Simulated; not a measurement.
# Monolayer Al2ZnS4: surface electronic structure, part 4 of 4

How far below the vacuum do the levels of monolayer Al2ZnS4 lie, and where along the normal do they sit?

DFT, PBEsol, plane-wave PAW, default files, scalar-relativistic (the session's first sound run).

So far, work function, upper face (eV): step 3 (relaxing the atoms) 6.74; step 4 (layer-resolved bands, DOS and potential) 6.74.

### 5. With LDA

This step: DFT, LDA, plane-wave PAW, default files, scalar-relativistic.

The run is repeated with LDA on the same cell, to see how much the levels hang on the functional.

Input file input.yaml:

```yaml
crystal:
  lattice:
    - [3.6880178989, 3.0e-10, 0.0]
    - [-1.8440089497, 3.1939171899, 0.0]
    - [0.0, 0.0, 24.0116715719]
  atoms:
    - { symbol: S, position: [0.6666666667, 0.3333333333, 0.6812285852] }
    - { symbol: Zn, position: [0.3333333333, 0.6666666667, 0.655780918] }
    - { symbol: S, position: [0.3333333333, 0.6666666667, 0.5486118112] }
    - { symbol: Al, position: [0.6666666667, 0.3333333333, 0.50364917] }
    - { symbol: S, position: [0.0, 0.0, 0.4453749419] }
    - { symbol: Al, position: [0.0, 0.0, 0.3540304939] }
    - { symbol: S, position: [0.6666666667, 0.3333333333, 0.3156640299] }
kpoints:
  mp_grid: { grid: [12, 12, 1] }
scf:
  occupations: { method: fermi_dirac, width: 0.05 }
  n_extra_bands: 8
hamiltonian:
  xc: lda
  pseudopotentials: { kind: paw }
output:
  forces: true
  write_potential: true
  volumetric_format: []
  eigenstates:
    kpoints:
      - [0.33333333, 0.33333333, 0.0]
      - [0.31666667, 0.31666667, 0.0]
      - [0.3, 0.3, 0.0]
      - [0.28333333, 0.28333333, 0.0]
      - [0.26666667, 0.26666667, 0.0]
      - [0.25, 0.25, 0.0]
      # [... 40 more points ...]
      - [0.36666667, 0.26666667, 0.0]
      - [0.35, 0.3, 0.0]
    e_range: [-8.0, 4.0]
    unfold:
      supercell_matrix: [[1, 0, 0], [0, 1, 0], [0, 0, 1]]
      layers:
        axis: 3
        edges: [0.145762, 0.396117, 0.458115, 0.541885, 0.603883, 0.854238]
efield:
  axis: 3
  dipole_correction: true
```

Launch:

```console
> dft run input.yaml --threads 2 --pin off --max-ram 4096MiB --backend cpu --events-out ev --progress --plain --runs-dir out
```

Numbers of over 12 decimals in the logs are rounded to 6 here.

What it wrote:

```text
[...]
Crystal: 7 atoms, lattice volume = 282.839 Å³
Basis set: ecut = 420 eV, 5553 PW (Γ)
Bands: 29, of which v1, the nominal top of the filled ones, is band 21 counted from 1 (20 counted from 0)
Symmetry: 6 space group operations
[...]
k-points: 19 of 144 (time reversal used)
[...]
SCF iter   1: F=—  HF=-7756.426549 eV  |F-HF|=—  |Δ(HF+E_count)|=         —  Δρ=4.39e-3  dr2=1.02e0  ethr=1.77e-3  p=-0.156 e·Å  D=-1.00e-1 V/Å  ΔV_dip=2.40 eV  dr2_dipole=5.35e-1  V_vac-E_F(+/−)=6.57/4.17 eV  ⟨swp⟩=10.0  Hψ=3703  notcnv=0  defer=8
[...]
SCF iter  14: F=-7756.323390 eV  HF=-7756.323390 eV  |F-HF|=6.91e-9  |Δ(HF+E_count)|=   7.89e-9  Δρ=7.64e-7  dr2=6.62e-9  ethr=2.38e-10  p=-0.213 e·Å  D=-1.36e-1 V/Å  ΔV_dip=3.28 eV  dr2_dipole=2.79e-9  V_vac-E_F(+/−)=6.93/3.66 eV  ⟨swp⟩=21.1  Hψ=4777  notcnv=0
SCF 1 converged in 14 iterations: F = -7756.323390 eV  dr2 = 6.62e-9
[...]
WARN: The output density's exchange-correlation potential varies sharply where the density is thin. Do not read a vacuum level from v_tot or v_xc, or from such a field of the output density. On a cell that repeats whose density bears no net charge and no dipole along the vacuum's axis use v_es (v_loc + v_h of the components); under efield.dipole_correction with no amplitude use v_es + v_field, which holds any externa [...]
SCF converged after 14 iterations
Free energy (F): -7756.323390 eV
[...]
Internal energy: -7756.316854 eV  (E = F + TS)
E sigma→0 (E₀):  -7756.320122 eV
Entropy (-TS):   -0.006536 eV (-0.934 meV/atom)
Fermi energy:    0.433102 eV
Dipole field:    D = -0.136462 V/Å  (p = -0.213299 e·Å, saw-weighted, corrected)
Work function:   Φ+ = 6.9339 eV   Φ− = 3.6572 eV
[...]
--- Forces (eV/Å), atoms counted from 1 ---
  atom   1  S     -0.00000000     0.00000000    -0.11289513
  atom   2  Zn     0.00000000    -0.00000000     0.09691633
  atom   3  S     -0.00000000    -0.00000000    -0.03680944
  atom   4  Al     0.00000000     0.00000000     0.04980896
  atom   5  S      0.00000000     0.00000000    -0.06145097
  atom   6  Al     0.00000000     0.00000000    -0.04105306
  atom   7  S      0.00000000    -0.00000000     0.10716768
  max |Σ_I F_I| component: 1.68e-3 eV/Å
--- Band table (eV; the first three rows and the last of 19) ---
  k-point 0: bands = [... 17 lower, -2.0381, -0.6748, 0.7059, 0.7120, 0.7120, 2.0659, 2.4837, 3.1457, ... 4 higher]
  k-point 1: bands = [... 17 lower, -1.9713, -0.5961, 0.2334, 0.5858, 1.0631, 2.3387, 2.7645, 2.9637, ... 4 higher]
  k-point 2: bands = [... 17 lower, -1.9373, -0.7483, -0.4872, 0.2667, 1.4876, 2.3633, 2.9525, 3.4581, ... 4 higher]
  k-point 18: bands = [... 17 lower, -3.4460, -2.4940, -2.0257, -0.0910, 2.0970, 2.4799, 2.8031, 4.7741, ... 4 higher]
```

Wall time 21 s (2 threads of Intel Xeon Platinum 8488C (Sapphire Rapids), shared host); peak memory 0.62 GiB; 42 s of CPU time.

Numbers from this step:

* free energy: -7756.3234 eV
* energy at zero smearing: -7756.3201 eV
* smearing term TS: 0.006536 eV
* Fermi energy: 0.4331 eV
* work function, upper face: 6.933 eV
* work function, lower face: 3.658 eV

A(k,E), total over k along the path and E. Zero: Fermi level.

Values in eV⁻¹, 12 rows by 16 columns, each cell a mean:
```
2.00 1.66 1.86 1.96 1.81 2.11 2.02 2.15 1.69 1.35 1.13 0.78 0.52 0.99 1.78 2.00
0.73 0.88 0.92 0.92 1.11 0.94 0.93 0.82 1.10 0.91 1.03 1.32 1.52 1.26 1.02 0.78
0.22 0.23 0.23 0.25 0.41 1.49 2.63 2.17 0.87 0.81 1.05 0.85 0.76 1.00 0.42 0.22
0.94 0.94 0.95 1.13 1.55 1.55 0.84 1.20 1.58 1.60 1.54 1.61 1.74 1.21 0.97 0.94
0.28 0.33 0.73 1.20 1.42 1.03 1.05 1.01 1.32 0.98 0.90 1.15 1.20 0.97 0.37 0.28
1.07 1.45 1.46 1.27 1.08 1.43 1.88 1.61 1.22 1.68 1.35 1.00 0.94 1.03 1.40 1.07
1.41 1.38 1.71 2.30 2.35 2.58 2.84 2.86 2.40 1.51 1.37 1.49 1.52 1.62 1.44 1.40
2.25 2.17 2.08 1.54 1.85 2.07 2.04 1.93 2.00 2.30 2.65 2.03 1.57 1.51 1.87 2.23
2.19 2.12 1.84 2.11 2.34 2.34 1.88 2.20 2.29 2.24 2.24 2.85 3.15 2.85 2.29 2.20
3.63 3.34 3.53 3.70 3.34 2.53 2.32 2.36 3.02 3.19 2.88 3.17 3.52 3.83 3.82 3.66
4.23 4.73 4.74 4.26 3.56 3.26 3.20 3.23 3.38 4.04 4.39 3.81 3.59 3.70 4.26 4.21
1.73 1.35 1.15 1.26 1.29 1.27 1.25 1.26 1.28 1.29 1.12 1.27 1.28 1.28 1.37 1.73
```
Columns: k along the path (Å⁻¹) from 0 to 2.69; rows upwards: E (eV) from -7.7 to 2.44.

Peaks of A(k,E) at the labelled points: for each region the eleven nearest the zero at most, each over 6 % of that point's highest, and the highest may be left out; weight and spread sum the levels within three half widths or 0.3 eV, so near peaks share levels. Peaks of the spectral function, the first 40 of 94 rows:

```
point  weight on  E (eV)  A (1/eV)  weight near the peak  rms spread of levels (eV)
    K      total   -6.18     6.897                     6                      0.232
    K      total    -5.6     4.148                     6                      0.414
    K      total   -5.02     2.552                     3                      0.419
    K      total   -4.48     2.443                     3                      0.422
    K      total   -3.92     3.483                     3                      0.269
    K      total   -2.92     2.078                     2                      0.234
    K      total   -2.48     1.993                     2                      0.234
    K      total   -0.52     1.685                     1                          0
    K      total    1.68     2.105                     2                      0.191
    K      total    2.06     2.405                     3                      0.289
    K      total    2.34     2.216                     2                      0.162
    K        top   -6.14     5.009                 4.112                      0.177
    K        top   -5.56     2.586                  3.24                      0.279
    K        top    -4.5     1.299                  0.74                      0.146
    K        top   -2.92       1.5                 1.112                      0.197
    K        top   -0.52     1.549                 0.955                          0
    K     middle   -7.42     0.961                 0.597                      0.074
    K     middle   -6.22     0.773                 0.761                        0.3
    K     middle   -5.64     0.575                 0.575                       0.28
    K     middle      -5     0.388                 0.268                      0.261
    K     middle   -4.48     0.289                 0.407                      0.456
    K     middle    -3.9     0.722                 0.529                      0.221
    K     middle   -2.46     0.436                 0.314                      0.189
    K     middle    2.04     0.629                 0.579                      0.231
    K     bottom   -6.96     1.514                 0.939                      0.059
    K     bottom   -6.24     0.472                 0.238                      0.082
    K     bottom    -5.6     0.249                 0.612                      0.509
    K     bottom      -5     0.709                 0.426                       0.14
    K     bottom   -3.96      1.13                 0.727                      0.107
    K     bottom   -2.48     0.103                 0.057                       0.21
    K     bottom    1.68     1.261                 0.888                      0.158
    K     bottom    2.36     1.308                 0.907                      0.132
    Γ      total   -4.28       3.6                     2                          0
    Γ      total   -3.52     2.369                     3                      0.269
    Γ      total   -2.94      3.99                     5                       0.39
    Γ      total   -2.48     3.861                     4                      0.241
    Γ      total    -1.1     1.862                     1                          0
    Γ      total    0.28     4.944                     3                      0.003
    Γ      total    1.66     2.181                     2                      0.209
    Γ      total    2.04     2.318                     2                      0.209
```

The planar mean, electrostatic potential oscillates, so the rows of the table below give means over windows of 1 Å about each position, cut where the curve ends. Its maxima inside the range that stand out by 2 % of the span (Å: eV): 9.6: 0.722, 11.9: -4.57, 14.5: 3.84, 21.8: 6.93. Its minima: 7.9: -10.8, 11.0: -6.24, 12.7: -8.20, 16.0: -10.6.

From the Fermi level. Table of planar mean, electrostatic potential by z; means over each step:

```
z (Å)  planar mean, electrostatic potential (eV)
    0                                       4.90
    1                                       3.96
    2                                       3.66
    3                                       3.66
    4                                       3.66
    5                                       3.64
    6                                       3.18
    7                                      -3.11
    8                                      -9.25
    9                                      -3.54
   10                                      -1.57
   11                                      -5.75
   12                                      -5.01
   13                                      -6.99
   14                                      0.951
   15                                      0.529
   16                                      -8.70
   17                                      0.430
   18                                       6.53
   19                                       6.92
   20                                       6.93
   21                                       6.93
   22                                       6.93
   23                                       6.57
```

Levels are drawn here with a half width of 0.2 eV, so heights of A(k,E) don't compare between steps with other widths.

The two runs compared:

```
                      quantity  this run  base run  difference
work function, upper face (eV)    6.9332    6.7373       0.196
work function, lower face (eV)    3.6579    3.4359       0.222
```

The two runs differ clearly in the work function, lower face: 3.66 eV against 3.44 eV.

### 6. Other settings

This step: DFT, PBEsol, plane-wave PAW, default files, scalar-relativistic; changed: crystal.symmetry = {"detect": false}, scf.eigensolver.kind = "davidson", basis.precision = "f64".

Some settings are changed to see whether the read-outs move.

Input file input.yaml:

```yaml
crystal:
  lattice:
    - [3.6880178989, 3.0e-10, 0.0]
    - [-1.8440089497, 3.1939171899, 0.0]
    - [0.0, 0.0, 24.0116715719]
  atoms:
    - { symbol: S, position: [0.6666666667, 0.3333333333, 0.6812285852] }
    - { symbol: Zn, position: [0.3333333333, 0.6666666667, 0.655780918] }
    - { symbol: S, position: [0.3333333333, 0.6666666667, 0.5486118112] }
    - { symbol: Al, position: [0.6666666667, 0.3333333333, 0.50364917] }
    - { symbol: S, position: [0.0, 0.0, 0.4453749419] }
    - { symbol: Al, position: [0.0, 0.0, 0.3540304939] }
    - { symbol: S, position: [0.6666666667, 0.3333333333, 0.3156640299] }
  symmetry: { detect: false }
kpoints:
  mp_grid: { grid: [12, 12, 1] }
scf:
  occupations: { method: fermi_dirac, width: 0.05 }
  n_extra_bands: 8
  eigensolver: { kind: davidson }
hamiltonian:
  xc: pbesol
  pseudopotentials: { kind: paw }
output:
  forces: true
  write_potential: true
  volumetric_format: []
  dos:
    projected: true
    de: 0.05
    e_range: [-30, 12]
    method: { smearing: { sigma: 0.15, scheme: gaussian } }
efield:
  axis: 3
  dipole_correction: true
basis:
  precision: f64
```

What it wrote:

```text
[...]
Crystal: 7 atoms, lattice volume = 282.839 Å³
Basis set: ecut = 420 eV, 5553 PW (Γ), exchange–correlation on 50×50×324 points (8 copies of the dense FFT grid, shifted against one another)
Bands: 29, of which v1, the nominal top of the filled ones, is band 21 counted from 1 (20 counted from 0)
Symmetry: 1 space group operations
k-points: 74 of 144 (time reversal used)
[...]
SCF iter   1: F=—  HF=-7875.859356 eV  |F-HF|=—  |Δ(HF+E_count)|=         —  Δρ=3.79e-3  dr2=1.00e0  ethr=1.77e-3  p=-0.156 e·Å  D=-1.00e-1 V/Å  ΔV_dip=2.40 eV  dr2_dipole=5.39e-1  V_vac-E_F(+/−)=6.37/3.96 eV  ⟨swp⟩=12.0  Hψ=12870  notcnv=0
[...]
SCF iter  13: F=-7875.759311 eV  HF=-7875.759311 eV  |F-HF|=3.97e-8  |Δ(HF+E_count)|=   1.01e-7  Δρ=2.96e-6  dr2=6.75e-8  ethr=2.38e-9  p=-0.215 e·Å  D=-1.37e-1 V/Å  ΔV_dip=3.30 eV  dr2_dipole=2.39e-8  V_vac-E_F(+/−)=6.74/3.44 eV  ⟨swp⟩=3.0  Hψ=4128  notcnv=0  defer=3
SCF 1 converged in 13 iterations: F = -7875.759311 eV  dr2 = 6.75e-8
  Residual-converged pass: ⟨swp⟩=9.3  Hψ=13518  notcnv=0  max |occ|·‖R‖ = 9.9e-9 eV (tolerance 1.0e-8 eV)  dr2=7.86e-8  dr2_onsite=2.16e-9  max |Δocc| = 9.2e-10
[...]
SCF converged after 13 iterations
Free energy (F): -7875.759311 eV
[...]
Internal energy: -7875.752629 eV  (E = F + TS)
E sigma→0 (E₀):  -7875.755970 eV
Entropy (-TS):   -0.006682 eV (-0.955 meV/atom)
Fermi energy:    0.630364 eV
Dipole field:    D = -0.137661 V/Å  (p = -0.215173 e·Å, saw-weighted, corrected)
Work function:   Φ+ = 6.7394 eV   Φ− = 3.4340 eV
[...]
--- Forces (eV/Å), atoms counted from 1 ---
  atom   1  S      0.00000012     0.00000005     0.06954784
  atom   2  Zn    -0.00000003     0.00000004     0.05790034
  atom   3  S     -0.00000008     0.00000217     0.00815787
  atom   4  Al    -0.00000001    -0.00000183     0.01570577
  atom   5  S     -0.00000021     0.00000011    -0.03016532
  atom   6  Al    -0.00000018    -0.00000602    -0.05156436
  atom   7  S      0.00000038     0.00000529    -0.06956821
  max |Σ_I F_I| component: 1.39e-5 eV/Å
--- Band table (eV; the first three rows and the last of 74) ---
  k-point 0: bands = [... 17 lower, -1.8853, -0.4840, 0.9115, 0.9115, 0.9461, 2.3058, 2.6893, 3.3423, ... 4 higher]
  k-point 1: bands = [... 17 lower, -1.8203, -0.4107, 0.4419, 0.7853, 1.3019, 2.5763, 2.9660, 3.1604, ... 4 higher]
  k-point 2: bands = [... 17 lower, -1.7875, -0.5358, -0.3026, 0.4657, 1.7114, 2.5898, 3.1595, 3.6623, ... 4 higher]
  k-point 73: bands = [... 17 lower, -2.1899, -2.0636, -0.6183, -0.0342, 0.4239, 1.6188, 2.1764, 3.9451, ... 4 higher]
```

The job ended after 44 s (2 threads; peak memory 0.7 GiB; 88 s of CPU time).

Numbers from this step:

| Quantity | Value |
| --- | --- |
| free energy | -7875.7593 eV |
| energy at zero smearing | -7875.7560 eV |
| smearing term TS | 0.006682 eV |
| Fermi energy | 0.6304 eV |
| symmetry operations | 1 |
| DOS at the Fermi level | 0.9831 states/eV/cell |
| work function, upper face | 6.737 eV |
| work function, lower face | 3.436 eV |

Side by side:

```
                               quantity  this run  base run  difference
         work function, upper face (eV)     6.737    6.7373     -3.0e-4
DOS at the Fermi level (states/eV/cell)    0.9831    0.9832     -1.0e-4
```

The work function move by 0.00 eV at most against the base run, and the converged energy is the same to the last digits.

### 7. Summary of results

- work function: 6.74 eV (other face 3.44 eV)

In words: The Fermi level of monolayer Al2ZnS4 lies 6.74 eV (other face 3.44 eV) below the vacuum. At 1486.7 eV the valence spectrum has its highest listed peak within 13 eV at 6.0 eV (Zn 3d). The shell named is the one with most of the intensity, cross sections included, not always the one with most states there. In the main run, from 1486.7 eV towards hard X-rays the S 3s share grows by 44 points, as its cross section falls more slowly with photon energy than those of the shells it gains on. With LDA, the work function moves from 6.74 to 6.93 eV. The structure comes from a computed Materials Project entry, not from a measurement. The in-plane lattice is the parent's, not this functional's own. Semilocal functionals put filled localised shells such as Zn 3d too near the top of the filled states. Small or evenly spaced maxima in the DOS and spectra can be ripples of the k-mesh.

[Logs are printed without paths, hosts, clocks, repeated set-up lines and the standing remarks that a program may print on its own settings, such as how far it seeks lower states.]

[Hosts, paths, dates, database ids (printed as entryN), source tags and the programs' standing remarks are cut or masked in the printed files.]

[Maps of the electrostatic potential energy from the program leave out the sawtooth potential of an applied field or a dipole correction, so their vacuum need not be flat; work functions include it.]
